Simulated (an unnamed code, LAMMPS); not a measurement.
# Settings and their price: glassy 39BaO-61TiO2 (mol %) (94 atoms)

Density of this cell: 4.45 g/cm³. The cell holds 94 atoms: 14 Ba, 22 Ti and 58 O. Its edges and angles: a = 11.335 Å, b = 11.335 Å, c = 11.335 Å, α = 90.0°, β = 90.0°, γ = 90.0°. 94 atoms (14 Ba, 22 Ti, 58 O) placed at random at 4.7 g/cm³, melted at 4000 K for 10 ps at fixed volume with the Morse and Coulomb pair potential with partial charges (Pedone, Malavasi, Menziani, Cormack and Segre, J. Phys. Chem. B 110, 11780 (2006)). Quenched from 4000 K to 300 K at 50 K/ps and fixed volume, held 10 ps at zero pressure, then minimised at fixed cell.

Geometry: as built.

Reference run: Kohn-Sham DFT, PBE, PAW (set soft_2), plane waves (unnamed code), cutoff 420 eV, Γ point, fixed occupations.

```
r.m.s. force component                           : 0.7176 eV/Å
pressure                                         : 2.904 GPa
gap (highest filled to lowest empty level) : 2.323 eV
SCF cycles                                       : 11
time                                             : 22 s on 8 threads of Arm Neoverse V1, shared host
```

Variants, in no order:
A. functional RPBE
B. norm-conserving potentials (1240 eV)
C. k-mesh 2×2×2
D. support functions low
E. functional LDA

Q: Order the variants from the smallest to the largest r.m.s. change of the forces.

D, B, C, A, E.

```tsv
variant	Δ force, r.m.s. (meV/Å)	share of r.m.s. force (%)
D. support functions low	1.19	0.166
B. norm-conserving potentials (1240 eV)	2.81	0.392
C. k-mesh 2×2×2	9.38	1.31
A. functional RPBE	50.8	7.09
E. functional LDA	165	23.0
```

[Logs are printed without paths, hosts, clocks, repeated set-up lines and the standing remarks that a program may print on its own settings, such as how far it seeks lower states.]

[Hosts, paths, dates, database ids (printed as entryN), source tags and the programs' standing remarks are cut or masked in the printed files.]
